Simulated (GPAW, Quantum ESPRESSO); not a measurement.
# Near-edge structure at the Ti K edge of TiNi (Pm-3m)

Aim: the Ti K edge of TiNi (Pm-3m) by two routes, a Lanczos recursion (XSpectra) and a sum over empty bands (GPAW), to see which features are robust.

Program: Quantum ESPRESSO 7.5. Level of theory: core-hole supercells, plane-wave PAW LDA (first program; GPAW 26.7.0 follows as the second). Results are calculated unless marked as measured.

Report form: the programs' logs are mostly left out.

### Step 1. Set-up

The structure is cubic, space group Pm-3m (No. 221). Conventional cell: a = 3.015 Å, b = 3.015 Å, c = 3.015 Å, α = 90.00°, β = 90.00°, γ = 90.00°. Nearest to Ni lie 8 Ti at 2.61 Å. Nearest to Ti lie 8 Ni at 2.61 Å. Farther neighbours are not listed.

### Step 2. The field without a hole (Quantum ESPRESSO)

The ground state comes first: it tells whether the system has a gap, which decides how the excited electron is treated.

Contents of scf.in:

```
&control
   calculation='scf', prefix='x', pseudo_dir='../pp', outdir='tmp', tprnfor=.true.
/
&system
   ibrav=0, nat=2, ntyp=2, nbnd=12
   ecutwfc=42, ecutrho=310
   occupations='smearing', smearing='mv', degauss=0.015
   nspin=2
   starting_magnetization(1)=0.20
/
&electrons
   conv_thr=2.0e-08, electron_maxstep=120
   mixing_beta=0.3, mixing_mode='local-TF'
/
ATOMIC_SPECIES
Ni 1.0 Ni.lda-n-kjpaw.UPF
Ti3 1.0 Ti.lda-nx-kjpaw.UPF
CELL_PARAMETERS angstrom
  3.01500000 0.00000000 0.00000000
  0.00000000 3.01500000 0.00000000
  0.00000000 0.00000000 3.01500000
ATOMIC_POSITIONS crystal
Ni   0.00000000 0.00000000 0.00000000
Ti3  0.50000000 0.50000000 0.50000000
K_POINTS automatic
9 9 9 0 0 0
```

Contents of Ni.lda-n-kjpaw.ld1.in:

```
&input
   title='Ni', zed=28., rel=1, iswitch=3, dft='PZ',
   config='[Ar] 4s2 4p0 3d8'
/
&inputp
   file_pseudopw='Ni.lda-n-kjpaw.UPF', author='',
   lpaw=.true.,
   pseudotype=3,
   lloc=-1,
   rcloc=2.1,
   which_augfun='PSQ',
   rmatch_augfun_nc=.true.,
   nlcc=.true.,
   new_core_ps=.true.,
   rcore=1.0,
   tm=.true.,
   lgipaw_reconstruction=.true., use_paw_as_gipaw=.true.
/
6
4S 1 0 2.00  0.00  1.30  2.20  0.0
4S 1 0 0.00  6.30  1.30  2.20  0.0
4P 2 1 0.00  0.00  1.30  2.20  0.0
4P 2 1 0.00  6.50  1.30  2.20  0.0
3D 3 2 8.00  0.00  1.30  1.80  0.0
3D 3 2 0.00 -0.40  1.30  1.80  0.0
```

Contents of Ti.lda-nx-kjpaw.ld1.in:

```
&input
   title='Ti', zed=22., rel=1, iswitch=3, dft='PZ',
   config='[Ar] 4s2 4p0 3d2'
/
&inputp
   file_pseudopw='Ti.lda-nx-kjpaw.UPF', author='',
   lpaw=.true.,
   pseudotype=3,
   lloc=-1,
   rcloc=2.55,
   which_augfun='PSQ',
   rmatch_augfun_nc=.true.,
   nlcc=.true.,
   new_core_ps=.true.,
   rcore=1.3,
   tm=.true.,
   lgipaw_reconstruction=.true., use_paw_as_gipaw=.true.
/
6
4S  1  0  2.00  0.00  2.00  2.75  0.0
4S  1  0  0.00  3.00  2.00  2.75  0.0
4P  2  1  0.00  0.00  2.00  2.75  0.0
4P  2  1  0.00  3.00  2.00  2.75  0.0
3D  3  2  2.00  0.00  1.20  2.30  0.0
3D  3  2  0.00  0.30  1.20  2.30  0.0
```

Run with:

```sh
$ OMP_NUM_THREADS=1 mpirun --oversubscribe --bind-to none -np 4 pw.x -nk 4 -in scf.in > scf.out
```

The job ended after 5.5 s (4 MPI ranks of Arm Neoverse V2, shared host; peak memory 0.07 GiB; 22 s of CPU time).

Absorbing atoms carry a label of their own (element plus a letter or digit), as the spectrum program needs them as separate species.

The mesh shows no gap, so the system is treated as a metal and the core electron is put at the Fermi level (neutral cell).

### Step 3. Spectrum without a core hole, Ti atom 2 (Quantum ESPRESSO)

Without a hole the spectrum is the empty density of states of the right symmetry on the absorber, weighted by matrix elements. It needs only the small cell and serves as the baseline.

The absorber has 8 Ni at 2.61 Å and 6 Ti at 3.02 Å (cube and octahedron, as in bcc, site symmetry m-3m).

Contents of xspectra.in:

```
&input_xspectra
   calculation='xanes_dipole', edge='K'
   prefix='x', outdir='tmp', xiabs=2, xe0=10.5136
   xonly_plot=.false., x_save_file='xanes.sav'
   xniter=3000, xcheck_conv=20, xerror=0.005
   xcoordcrys=.false., xepsilon(1)=1, xepsilon(2)=0, xepsilon(3)=0
/
&plot
   xnepoint=352, xemin=-10, xemax=45, terminator=.true., cut_occ_states=.true.
   xgamma=0.47
/
&pseudos
   filecore='../Ti.wfc'
/
&cut_occ
   cut_desmooth=0.1, cut_stepl=0.05, cut_stepu=0.05, cut_ierror=1e-5
/
8 8 8 0 0 0
```

Run with:

```sh
$ OMP_NUM_THREADS=1 mpirun --oversubscribe --bind-to none -np 4 xspectra.x -nk 4 -in xspectra.in > xspectra.out
```

Elapsed: 14 s, on 4 MPI ranks; peak memory 0.11 GiB; 56 s of CPU time.

The Ti K spectrum, Ti atom 2, no core hole (energy from the energy zero of the input (xe0, at the border of filled and empty states); intensity scaled to a mean of 1 over the first 20 eV; the points at xe0, where the cut of filled states can leave a spike, are interpolated):

```tsv
E (eV)	intensity
-2.00	0.05
-1.25	0.08
-0.50	0.16
0.25	0.49
1.00	0.46
1.75	0.34
2.50	0.37
3.25	0.43
4.00	0.58
4.75	0.63
5.50	0.72
6.25	0.55
7.00	0.54
7.75	0.74
8.50	0.84
9.25	1.20
10.00	0.85
10.75	1.09
11.50	1.02
12.25	1.13
13.00	1.11
13.75	1.17
14.50	1.31
15.25	1.57
16.00	1.61
16.75	1.18
17.50	1.59
18.25	1.68
19.00	2.19
19.75	1.67
20.50	1.44
21.25	1.39
22.00	1.17
22.75	1.20
23.50	1.27
24.25	1.28
25.00	1.23
25.75	1.11
26.50	1.42
27.25	1.52
28.00	1.09
28.75	1.11
29.50	1.18
30.25	1.08
31.00	1.15
31.75	1.32
```

Main maxima below 30 eV (height): 0.5 eV (0.55), 4.4 eV (0.70), 5.7 eV (0.73), 9.1 eV (1.21), 15.7 eV (1.73), 17.6 eV (1.60), 19.0 eV (2.19), 23.8 eV (1.36) and 27.1 eV (1.54). A K edge sees empty p states. The weak features of the first eV are p character mixed into the empty d bands; the main 4p edge lies above them.

### Step 4. Another broadening

The final state's lifetime shortens with energy, so measured features broaden above the edge; the saved Lanczos coefficients are redrawn with a width that grows.

Contents of xspectra_plot.in:

```
&input_xspectra
   calculation='xanes_dipole', edge='K'
   prefix='x', outdir='tmp', xiabs=2, xe0=10.5136
   xonly_plot=.true., x_save_file='xanes.sav'
   xniter=3000, xcheck_conv=20, xerror=0.005
   xcoordcrys=.false., xepsilon(1)=1, xepsilon(2)=0, xepsilon(3)=0
/
&plot
   xnepoint=352, xemin=-10, xemax=45, terminator=.true., cut_occ_states=.true.
   gamma_mode='variable', gamma_energy(1)=4, gamma_energy(2)=25, gamma_value(1)=0.47, gamma_value(2)=4
/
&pseudos
   filecore='../Ti.wfc'
/
&cut_occ
   cut_desmooth=0.1, cut_stepl=0.05, cut_stepu=0.05, cut_ierror=1e-5
/
8 8 8 0 0 0
```

Run with:

```sh
$ OMP_NUM_THREADS=1 xspectra.x -in xspectra_plot.in > xspectra_plot.out
```

Run time: 6 s. Hardware: 1 MPI rank; peak memory 0.1 GiB.

With a Lorentzian half width 0.47 eV up to 4 eV, rising linearly to 4 eV at 25 eV, the maxima are 0.5 eV (0.61), 4.4 eV (0.74), 5.5 eV (0.73) and 18.5 eV (1.51).

### Step 5. Supercell without a hole, the energy reference (Quantum ESPRESSO)

The photon energy needs a difference of total energies, so the cell and mesh of the coming hole run are first run without a hole.

Contents of scf.in:

```
&control
   calculation='scf', prefix='x', pseudo_dir='../pp', outdir='tmp', tprnfor=.true.
/
&system
   ibrav=0, nat=16, ntyp=2, nbnd=77
   ecutwfc=42, ecutrho=310
   occupations='smearing', smearing='mv', degauss=0.015
   nspin=2
   starting_magnetization(1)=0.20
/
&electrons
   conv_thr=1.6e-07, electron_maxstep=120
   mixing_beta=0.3, mixing_mode='local-TF'
/
ATOMIC_SPECIES
Ni 1.0 Ni.lda-n-kjpaw.UPF
Ti 1.0 Ti.lda-nx-kjpaw.UPF
CELL_PARAMETERS angstrom
  6.03000000 0.00000000 0.00000000
  0.00000000 6.03000000 0.00000000
  0.00000000 0.00000000 6.03000000
ATOMIC_POSITIONS crystal
Ni   0.00000000 0.00000000 0.00000000
Ni   0.00000000 0.00000000 0.50000000
Ni   0.00000000 0.50000000 0.00000000
Ni   0.50000000 0.00000000 0.00000000
Ni   0.00000000 0.50000000 0.50000000
Ni   0.50000000 0.00000000 0.50000000
Ni   0.50000000 0.50000000 0.00000000
Ni   0.50000000 0.50000000 0.50000000
Ti   0.25000000 0.25000000 0.25000000
Ti   0.25000000 0.25000000 0.75000000
Ti   0.25000000 0.75000000 0.25000000
Ti   0.75000000 0.25000000 0.25000000
Ti   0.25000000 0.75000000 0.75000000
Ti   0.75000000 0.25000000 0.75000000
Ti   0.75000000 0.75000000 0.25000000
Ti   0.75000000 0.75000000 0.75000000
K_POINTS automatic
4 4 4 0 0 0
```

Run with:

```sh
$ OMP_NUM_THREADS=1 mpirun --oversubscribe --bind-to none -np 4 pw.x -nk 4 -in scf.in > scf.out
```

Run time: 2.4 min. Hardware: 4 MPI ranks; peak memory 0.33 GiB; 9.7 min of CPU time.

Reference energy: -516010.553 eV with the cores included.

### Step 6. The atom with a core hole (Quantum ESPRESSO)

The final state has one core electron fewer, so a PAW data set is made for an atom with that hole.

Contents of Ti.lda-nx-kjpaw-1sch.ld1.in:

```
&input
   title='Ti', zed=22., rel=1, iswitch=3, dft='PZ',
   config='1s1 2s2 2p6 3s2 3p6 4s2 4p0 3d3'
/
&inputp
   file_pseudopw='Ti.lda-nx-kjpaw-1sch.UPF', author='',
   lpaw=.true.,
   pseudotype=3,
   lloc=-1,
   rcloc=2.55,
   which_augfun='PSQ',
   rmatch_augfun_nc=.true.,
   nlcc=.true.,
   new_core_ps=.true.,
   rcore=1.3,
   tm=.true.,
   zval=5,
   lgipaw_reconstruction=.true., use_paw_as_gipaw=.true.
/
6
4S  1  0  2.00  0.00  2.00  2.75  0.0
4S  1  0  0.00  3.00  2.00  2.75  0.0
4P  2  1  0.00  0.00  2.00  2.75  0.0
4P  2  1  0.00  3.00  2.00  2.75  0.0
3D  3  2  3.00  0.00  1.20  2.30  0.0
3D  3  2  0.00  0.30  1.20  2.30  0.0
```

Run with:

```sh
$ ld1.x < Ti.lda-nx-kjpaw-1sch.ld1.in > Ti.lda-nx-kjpaw-1sch.ld1.out
```

Wall time 0.72 s (1 MPI rank); peak memory 0.12 GiB.

Removing the core electron and adding it to the valence shell costs the free atom 4972.0 eV.

### Step 7. Supercell with XCH, Ti atom 2 (Quantum ESPRESSO)

The holes are 6.0 Å apart. The excited electron is kept in the cell, where it fills the lowest empty states and screens the hole.

scf.in: that of step 5 with these lines changed.

```diff
@@ -4,3 +4,3 @@
 &system
-   ibrav=0, nat=16, ntyp=2, nbnd=77
+   ibrav=0, nat=16, ntyp=3, nbnd=78
    ecutwfc=42, ecutrho=310
@@ -16,2 +16,3 @@
 Ni 1.0 Ni.lda-n-kjpaw.UPF
+Ti0 1.0 Ti.lda-nx-kjpaw-1sch.UPF
 Ti 1.0 Ti.lda-nx-kjpaw.UPF
@@ -30,3 +31,3 @@
 Ni   0.50000000 0.50000000 0.50000000
-Ti   0.25000000 0.25000000 0.25000000
+Ti0  0.25000000 0.25000000 0.25000000
 Ti   0.25000000 0.25000000 0.75000000
```

Run with:

```sh
$ OMP_NUM_THREADS=1 mpirun --oversubscribe --bind-to none -np 4 pw.x -nk 4 -in scf.in > scf.out
```

Wall time 3.6 min (4 MPI ranks); peak memory 0.33 GiB; 14 min of CPU time.

Energy with the hole: -511039.470 eV, cores included.

### Step 8. Spectrum with XCH, Ti atom 2 (Quantum ESPRESSO)

The Lanczos recursion gives the spectrum without computing empty bands; each polarisation needs a run of its own on the full k mesh. xe0 is set between filled and empty states, and states below it are cut, here at the Fermi level, which holds the excited electron. The file of filecore holds the core orbital, taken from the hole-free data set.

xspectra.in: that of step 3 with these lines changed.

```diff
@@ -2,3 +2,3 @@
    calculation='xanes_dipole', edge='K'
-   prefix='x', outdir='tmp', xiabs=2, xe0=10.5136
+   prefix='x', outdir='tmp', xiabs=2, xe0=10.4009
    xonly_plot=.false., x_save_file='xanes.sav'
@@ -17,2 +17,2 @@
 /
-8 8 8 0 0 0
+4 4 4 0 0 0
```

Run with:

```sh
$ OMP_NUM_THREADS=1 mpirun --oversubscribe --bind-to none -np 4 xspectra.x -nk 4 -in xspectra.in > xspectra.out
```

Wall time 1.8 min (4 MPI ranks); peak memory 0.19 GiB; 7.4 min of CPU time.

The Ti K spectrum, Ti atom 2, excited-electron core hole (neutral cell) (energy from the energy zero of the input (xe0, at the border of filled and empty states); intensity scaled to a mean of 1 over the first 20 eV; the points at xe0, where the cut of filled states can leave a spike, are interpolated):

```tsv
E (eV)	intensity
-2.0	0.05
-1.5	0.06
-1.0	0.08
-0.5	0.14
0.0	0.32
0.5	0.50
1.0	0.45
1.5	0.34
2.0	0.31
2.5	0.33
3.0	0.38
3.5	0.45
4.0	0.57
4.5	0.67
5.0	0.56
5.5	0.69
6.0	0.61
6.5	0.48
7.0	0.52
7.5	0.69
8.0	0.78
8.5	0.87
9.0	1.14
9.5	1.10
10.0	0.85
10.5	0.93
11.0	1.23
11.5	1.06
12.0	1.00
12.5	1.20
13.0	1.12
13.5	1.15
14.0	1.23
14.5	1.33
15.0	1.46
15.5	1.70
16.0	1.64
16.5	1.30
17.0	1.33
17.5	1.64
18.0	1.63
18.5	1.90
19.0	2.15
19.5	1.87
20.0	1.49
20.5	1.41
21.0	1.39
21.5	1.27
22.0	1.18
22.5	1.18
23.0	1.20
23.5	1.26
24.0	1.33
24.5	1.31
25.0	1.23
25.5	1.16
26.0	1.24
26.5	1.45
27.0	1.48
27.5	1.38
28.0	1.09
28.5	1.04
29.0	1.24
29.5	1.22
30.0	1.16
30.5	1.14
31.0	1.24
31.5	1.21
32.0	1.52
```

Main maxima below 30 eV (height): 0.7 eV (0.50), 4.4 eV (0.68), 5.7 eV (0.70), 11.2 eV (1.25), 15.7 eV (1.74), 19.1 eV (2.15), 23.8 eV (1.33), 27.1 eV (1.51) and 29.2 eV (1.25). 

The total-energy difference is 4971.08 eV. One term is added: -22.68 eV, since the hole is spin-paired here and a spin-polarised one costs that much less in the free atom (computed apart). The photon energy is then 4948.40 eV. The tabulated edge of the element is 4966 eV. The functional leaves an error in such absolute values: in the free atom LDA prices this hole 13.2 eV below PBE (computed apart), and PBE is itself good to a few eV.

### Step 9. Another broadening

xspectra_plot.in: that of step 4 with these lines changed.

```diff
@@ -2,3 +2,3 @@
    calculation='xanes_dipole', edge='K'
-   prefix='x', outdir='tmp', xiabs=2, xe0=10.5136
+   prefix='x', outdir='tmp', xiabs=2, xe0=10.4009
    xonly_plot=.true., x_save_file='xanes.sav'
@@ -17,2 +17,2 @@
 /
-8 8 8 0 0 0
+4 4 4 0 0 0
```

Run with:

```sh
$ OMP_NUM_THREADS=1 xspectra.x -in xspectra_plot.in > xspectra_plot.out
```

Elapsed: 1.5 s, on 1 MPI rank; peak memory 0.05 GiB.

With a Lorentzian half width 0.47 eV up to 4 eV, rising linearly to 4 eV at 25 eV, the maxima are 0.7 eV (0.56), 4.4 eV (0.72), 5.5 eV (0.70) and 18.4 eV (1.52).

### Step 10. Quadrupole spectrum with XCH, Ti atom 2 (Quantum ESPRESSO)

Pre-edge features of transition metals can come from s→d transitions, which the dipole operator misses, so the quadrupole term is computed on the same field.

Changed against the first core-hole run: operator from dipole to quadrupole.

Contents of xspectra.in:

```
&input_xspectra
   calculation='xanes_quadrupole', edge='K'
   prefix='x', outdir='tmp', xiabs=2, xe0=10.4009
   xonly_plot=.false., x_save_file='xanes.sav'
   xniter=3000, xcheck_conv=20, xerror=0.005
   xcoordcrys=.false., xepsilon(1)=1, xepsilon(2)=0, xepsilon(3)=0
   xkvec(1)=0, xkvec(2)=1, xkvec(3)=0
/
&plot
   xnepoint=192, xemin=-8, xemax=22, terminator=.true., cut_occ_states=.true.
   xgamma=0.47
/
&pseudos
   filecore='../Ti.wfc'
/
&cut_occ
   cut_desmooth=0.1, cut_stepl=0.05, cut_stepu=0.05, cut_ierror=1e-5
/
4 4 4 0 0 0
```

Run with:

```sh
$ OMP_NUM_THREADS=1 mpirun --oversubscribe --bind-to none -np 4 xspectra.x -nk 4 -in xspectra.in > xspectra.out
```

Run time: 2.5 min. Hardware: 4 MPI ranks; peak memory 0.19 GiB; 10 min of CPU time.

Dipole and quadrupole parts on one scale (eps x, k y):

```tsv
E (eV)	dipole	quadrupole × 20
-3.0	0.03	0.01
-2.0	0.05	0.01
-1.0	0.08	0.03
0.0	0.32	0.12
1.0	0.45	0.23
2.0	0.31	0.21
3.0	0.38	0.07
4.0	0.57	0.04
5.0	0.56	0.03
6.0	0.61	0.02
7.0	0.52	0.03
8.0	0.78	0.05
9.0	1.14	0.04
10.0	0.85	0.04
11.0	1.23	0.04
12.0	1.00	0.03
13.0	1.12	0.03
14.0	1.23	0.02
15.0	1.46	0.02
16.0	1.64	0.01
17.0	1.33	0.01
18.0	1.63	0.02
19.0	2.15	0.01
20.0	1.49	0.01
21.0	1.39	0.02
22.0	1.18	0.02
```

### Step 11. The field without a hole (GPAW)

The second program starts from its own ground state, on the same cell and functional.

Contents of scf.py:

```python
import numpy as np
from ase import Atoms
from ase.parallel import parprint, paropen
from gpaw import GPAW, PW, FermiDirac, Mixer, MixerDif, setup_paths
from gpaw.test import gen
setup_paths.insert(0, '.')
gen('Ti', name='nch1s', xcname='LDA', corehole=(1, 0, 0), write_xml=True)
from gpaw.mpi import world
world.barrier()

atoms = Atoms('NiTi',
    cell=[[3.015, 0, 0],
     [0, 3.015, 0],
     [0, 0, 3.015]],
    scaled_positions=[[0, 0, 0],
     [0.5, 0.5, 0.5]],
    magmoms=[2.0, 0.0],
    pbc=True)
atoms.calc = calc = GPAW(legacy_gpaw=True, mode=PW(500), xc='LDA', setups={1: 'nch1s'},
    kpts={'size': (8, 8, 8), 'gamma': True}, occupations=FermiDirac(0.05),
    charge=0, mixer=MixerDif(0.05, 8, 50), maxiter=150,
    convergence={'density': 0.0001}, txt='scf.txt')
energy = atoms.get_potential_energy() + calc.get_reference_energy()
ef = calc.get_fermi_level()
out = dict(energy=energy, fermi=ef, forces=atoms.get_forces().tolist(), magmoms=atoms.get_magnetic_moments().tolist())
parprint(f'all-electron energy {energy:.4f} eV, Fermi level {ef:.4f} eV')
ev = np.array([[calc.get_eigenvalues(k, s) for k in range(len(calc.get_ibz_k_points()))] for s in range(calc.get_number_of_spins())])
out['homo'], out['lumo'], out['counts'] = ev[ev < ef].max(), ev[ev > ef].min(), sorted(set((ev < ef).sum((0, 2)).tolist()))
out['filled'] = (ev[:, 0] < ef).sum(1).tolist()
import json
with paropen('out.json', 'w') as f:
    json.dump(out, f)
```

Run with:

```sh
$ OMP_NUM_THREADS=1 mpirun -n 4 gpaw python scf.py
```

The mesh shows no gap, so the system is treated as a metal and the core electron is put at the Fermi level (neutral cell).

[end of part 1 of 2]

[Logs are printed without paths, hosts, clocks, repeated set-up lines and the standing remarks that a program may print on its own settings, such as how far it seeks lower states.]

[Hosts, paths, dates, database ids (printed as entryN), source tags and the programs' standing remarks are cut or masked in the printed files.]

[Lists of maxima count a maximum above −3 eV only where it reaches 4 % of the highest in the window and stands out from its surroundings by 2 % of it (1.5 % where it reaches 55 %); shoulders and weaker maxima are passed over, and of the rest the first, up to two pre-edge ones and the few strongest are named.]
